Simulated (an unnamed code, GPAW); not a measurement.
# WS2 (model structure): what the settings do to the optical spectrum

How far do the settings move the optical read-outs of WS2 (model structure)? The structure is a model built here, which may or may not match a known phase. The cell is first relaxed with the unnamed code.

Main program and level: GPAW 26.7.0; DFT, PBE, plane-wave PAW (GPAW data sets), scalar-relativistic, RPA, optical limit.

This is a report of a sequence of runs, with most program output left out.

**1. Starting point**

The cell holds 3 atoms: 1 W and 2 S. Cell: a = 3.234 Å, b = 3.234 Å, c = 30.036 Å, α = 90.0°, β = 90.0°, γ = 60.0°. All Mo replaced by W in a single layer of MoS2. Vacuum lies along c. The height across the vacuum is the one that the program set for its solve, not the one typed.

**2. Relaxation**

Spectra hang on bond lengths, so the cell is first brought to its minimum.

This step: DFT, PBE, plane-wave PAW, default files, scalar-relativistic, relaxation (unnamed code).

File input.yaml:

```yaml
crystal:
  lattice:
    - [3.23372308, 0.0, 0.0]
    - [1.61686154, 2.80048634, 0.0]
    - [0.0, 0.0, 19.05749833]
  atoms:
    - { symbol: W, position: [0.33333333, 0.33333333, 0.5] }
    - { symbol: S, position: [0.0, 0.0, 0.41819555] }
    - { symbol: S, position: [0.66666667, 0.66666667, 0.58180445] }
  periodic: [true, true, false]
kpoints:
  mp_grid: { grid: [8, 8, 1] }
scf:
  occupations: { method: fermi_dirac, width: 0.05 }
hamiltonian:
  xc: pbe
output:
  forces: true
  stress: true
relax:
  f_tol: 0.02
  max_steps: 50
  cell: {}
```

On the command line:

```
> dft run input.yaml --threads 1 --pin off --max-ram 4096MiB --backend cpu --events-out ev --progress --plain --runs-dir out
```

The job ended after 12 s (1 thread of Arm Neoverse V2, shared host; peak memory 0.45 GiB).

With the open boundary the program solves in a cell lengthened to 30.0 Å along the normal; volumes below are of that cell.

Relaxation path:

```
step  energy less that of the first step (eV)  largest force component (eV/Å)  volume (Å³)
   1                                   0.0000                          0.0727       272.01
   2                                  -0.0027                          0.0232       268.98
   3                                  -0.0028                          0.0022       268.43
  4*                                  -0.0027                          0.0021       268.43
```

Relaxation steps marked * repeat the geometry before them on a plane-wave basis chosen anew for their cell, so energy and pressure can jump there.

Forces are held to the 12 operations that the run works with; a distortion that breaks them can't arise in this run.

```
cell as run  before  after  change
      a (Å)   3.234  3.212  -0.7 %
      b (Å)   3.234  3.212  -0.7 %
```

The atoms that moved most (Å, along periodic axes as changes of fractional coordinates times the final cell, across vacuum about the mean position):

```
atom     dx     dy      dz  length
  S3  0.000  0.000   0.017   0.017
  S2  0.000  0.000  -0.017   0.017
```

Final coordinates:

```xyz
3
Lattice="3.2124 0.0000 0.0000 1.6062 2.7820 0.0000 0.0000 0.0000 30.0360" Properties=species:S:1:pos:R:3
W     1.6062    0.9273    9.5287
S     0.0000    0.0000    7.9530
S     3.2124    1.8547   11.1045
```

The relaxation ends with a largest force component of 0.0021 eV/Å.

**3. Ground state**

The self-consistent density comes first; it also tells whether there is a gap, which decides the occupations and the need for a Drude term.

This step: DFT, PBE, plane-wave PAW (GPAW data sets), scalar-relativistic, ground state (GPAW 26.7.0).

The cell differs from the one that the last finished run ended in (c 30.036 → 19.057 Å).

File gs.py:

```python
from ase import Atoms
from ase.dft.bandgap import bandgap
from gpaw import GPAW, PW, FermiDirac

atoms = Atoms(['W', 'S', 'S'],
              cell=[[3.21241886, 0.00000000, 0.00000000],
                    [1.60620943, 2.78203634, 0.00000000],
                    [0.00000000, 0.00000000, 19.05749833]],
              scaled_positions=[[0.33333333, 0.33333333, 0.50000000],
                                [1.00000000, 1.00000000, 0.41731815],
                                [0.66666667, 0.66666667, 0.58268185]],
              pbc=[True, True, False])
atoms.calc = GPAW(mode=PW(500), xc='PBE', kpts={'size': (8, 8, 1), 'gamma': True},
                  occupations=FermiDirac(0.05), maxiter=150, txt='gs.txt')
print('energy (eV)', atoms.get_potential_energy())
print('Fermi level (eV)', atoms.calc.get_fermi_level())
print('valence electrons', atoms.calc.get_number_of_electrons())
print('gap (eV)', bandgap(atoms.calc, output=None)[0])
print('direct gap (eV)', bandgap(atoms.calc, direct=True, output=None)[0])
atoms.calc.write('gs.gpw')
```

On the command line:

```
> OMP_NUM_THREADS=1 python gs.py
```

Read-outs, printed or worked out from the files:

| Property | Result |
| --- | --- |
| energy | -21.34 eV |
| Fermi energy | -0.4768 eV |
| electrons | 26 |

There are states at the Fermi level within the smearing, so the occupations stay smeared and the carriers get a Drude term.

**4. Bands for the response**

The response needs many more empty bands than the density does.

This step: DFT, PBE, plane-wave PAW (GPAW data sets), scalar-relativistic, bands at fixed density (GPAW 26.7.0).

File nscf.py:

```python
from ase.dft.bandgap import bandgap
from gpaw import GPAW, FermiDirac

calc = GPAW('gs.gpw').fixed_density(kpts={'size': (24, 24, 1), 'gamma': True}, nbands=52, convergence={'bands': 46},
                                    occupations=FermiDirac(0.05), txt='nscf.txt')
print('gap (eV)', bandgap(calc, output=None)[0])
print('direct gap (eV)', bandgap(calc, direct=True, output=None)[0])
print('top band over the Fermi level (eV)', min(calc.get_eigenvalues(kpt=k)[45] for k in range(len(calc.get_ibz_k_points()))) - calc.get_fermi_level())
calc.write('full.gpw', mode='all')
```

On the command line:

```
> OMP_NUM_THREADS=1 python nscf.py
```

**5. Dielectric function, RPA**

Local fields let the induced charge screen the field inside the cell, which as a rule lowers ε, most along directions where the density is uneven.

This step: DFT, PBE, plane-wave PAW (GPAW data sets), scalar-relativistic, RPA, optical limit (GPAW 26.7.0).

File df.py:

```python
from gpaw.response.df import DielectricFunction

df = DielectricFunction('full.gpw', frequencies={'type': 'nonlinear', 'domega0': 0.03, 'omega2': 8},
                        ecut=50,
                        eta=0.1,
                        nbands=46,
                        truncation='2D',
                        rate=0.2,
                        txt='df.txt')
for direction in ['x', 'z']:
    df.get_polarizability(xc='RPA', direction=direction, filename=f'df_{direction}.csv')
```

On the command line:

```
> OMP_NUM_THREADS=1 python df.py
```

Read-outs, printed or worked out from the files:

```
strongest absorbance peak : 6.677 eV
peak absorbance           : 17.23 %
```

The absorbance of the free sheet, E ∥ x has structure finer than the step of the table below, so its rows give means over 0.5 eV, whole bins alone (the curve runs from 0.619 to 17.4 eV). Peaks (eV: height): 1.04: 11.2, 5.17: 16.0, 6.66: 17.2, 9.09: 12.3, 10.03: 10.9.

Absorbance of the free sheet, E ∥ x against photon energy; means over each step:

```
photon energy (eV)  absorbance of the free sheet, E ∥ x (%)
               1.0                                     9.64
               1.5                                     5.84
               2.0                                     4.03
               2.5                                     4.44
               3.0                                     4.70
               3.5                                     5.67
               4.0                                     5.50
               4.5                                     8.14
               5.0                                     13.3
               5.5                                     13.6
               6.0                                     13.2
               6.5                                     15.8
               7.0                                     15.1
               7.5                                     11.4
               8.0                                     8.00
               8.5                                     9.59
               9.0                                     11.5
               9.5                                     10.0
              10.0                                     10.5
              10.5                                     9.59
              11.0                                     9.61
              11.5                                     9.25
              12.0                                     7.42
              12.5                                     6.71
              13.0                                     7.51
              13.5                                     7.11
              14.0                                     6.65
              14.5                                     6.67
              15.0                                     6.86
              15.5                                     7.05
              16.0                                     6.66
              16.5                                     5.33
              17.0                                     4.34
```

**6. Coarser mesh, 18×18×1**

The spectrum is a sum over the zone, so the mesh is the first thing to converge.

This step: DFT, PBE, plane-wave PAW (GPAW data sets), scalar-relativistic, bands at fixed density (GPAW 26.7.0).

Changes to nscf.py since step 4:

```diff
@@ -3,3 +3,3 @@
 
-calc = GPAW('gs.gpw').fixed_density(kpts={'size': (24, 24, 1), 'gamma': True}, nbands=52, convergence={'bands': 46},
+calc = GPAW('gs.gpw').fixed_density(kpts={'size': (18, 18, 1), 'gamma': True}, nbands=52, convergence={'bands': 46},
                                     occupations=FermiDirac(0.05), txt='nscf.txt')
```

On the command line:

```
> OMP_NUM_THREADS=1 python nscf.py
```

**7. Dielectric function on the coarser mesh, 18×18×1**

This step: DFT, PBE, plane-wave PAW (GPAW data sets), scalar-relativistic, RPA, optical limit (GPAW 26.7.0).

Changes to df.py since step 5:

```diff
@@ -9,3 +9,3 @@
                         txt='df.txt')
-for direction in ['x', 'z']:
+for direction in ['x']:
     df.get_polarizability(xc='RPA', direction=direction, filename=f'df_{direction}.csv')
```

On the command line:

```
> OMP_NUM_THREADS=1 python df.py
```

Numbers from this step:

```
strongest absorbance peak : 6.850 eV
peak absorbance           : 17.40 %
```

The absorbance of the free sheet has structure finer than the step of the table below, so its rows give means over 0.5 eV, whole bins alone (the curve runs from 0.619 to 17.4 eV). Peaks (eV: height): base run 1.04: 11.2, 5.17: 16.0, 6.66: 17.2, 9.09: 12.3, 10.03: 10.9; dielectric function on the coarser mesh, 18×18×1 1.11: 11.6, 5.22: 17.1, 6.87: 17.4, 9.15: 13.3, 10.24: 11.3, 11.25: 10.3, 13.25: 8.01.

The runs together. The absorbance of the free sheet by photon energy; means over each step:

```
photon energy (eV)  base run (%)  dielectric function on the coarser mesh, 18×18×1 (%)
               1.0          9.64                                                  8.74
               1.5          5.84                                                  5.67
               2.0          4.03                                                  3.67
               2.5          4.44                                                  4.23
               3.0          4.70                                                  4.57
               3.5          5.67                                                  5.67
               4.0          5.50                                                  5.51
               4.5          8.14                                                  8.08
               5.0          13.3                                                  13.5
               5.5          13.6                                                  13.4
               6.0          13.2                                                  13.2
               6.5          15.8                                                  15.6
               7.0          15.1                                                  15.3
               7.5          11.4                                                  11.3
               8.0          8.00                                                  8.14
               8.5          9.59                                                  9.40
               9.0          11.5                                                  11.8
               9.5          10.0                                                  9.79
              10.0          10.5                                                  10.4
              10.5          9.59                                                  9.43
              11.0          9.61                                                  9.81
              11.5          9.25                                                  9.17
              12.0          7.42                                                  7.42
              12.5          6.71                                                  6.61
              13.0          7.51                                                  7.45
              13.5          7.11                                                  7.09
              14.0          6.65                                                  6.74
              14.5          6.67                                                  6.58
              15.0          6.86                                                  6.91
              15.5          7.05                                                  7.00
              16.0          6.66                                                  6.75
              16.5          5.33                                                  5.22
              17.0          4.34                                                  4.34
```

The strongest peak goes from 6.68 to 6.85 eV.

**8. Results**

```
strongest absorbance peak : 6.68 eV
peak absorbance           : 17.2 %
```

**Reading.** In the base run the highest peak of the absorbance, the carriers’ rise at the lowest energies apart, is 17.2 % of normally incident light, at 6.68 eV (E ∥ x, up to 17 eV). The carriers' damping of 0.2 eV is typed, not computed; it shapes the response at the lowest energies. The run has no spin polarisation; magnetic order or correlation, untested here, could change the spectrum. Spin-orbit coupling is left out although heavy atoms are present. The sum runs over mesh points, so small or evenly spaced maxima can still be ripples of the mesh. The curves end at 17 eV, about where the summed bands run out. GPAW gives the polarisability directly, with the Coulomb interaction cut off across the sheet. In this version of GPAW the matrix elements of the optical limit are incomplete, which can lower ε − 1 by up to a tenth where first-row anions or d states rule, and shift it by more in d metals. GPAW's carrier term has the form −ωp²/(ω + i·rate)², which damps like twice the rate and fails at low energy, so the curves leave the lowest energies out.

[Machine, clock and banner lines and Python warnings are left out of the logs.]

[Logs are printed without paths, hosts, clocks, repeated set-up lines and the standing remarks that a program may print on its own settings, such as how far it seeks lower states.]

[Hosts, paths, dates, database ids (printed as entryN), source tags and the programs' standing remarks are cut or masked in the printed files.]
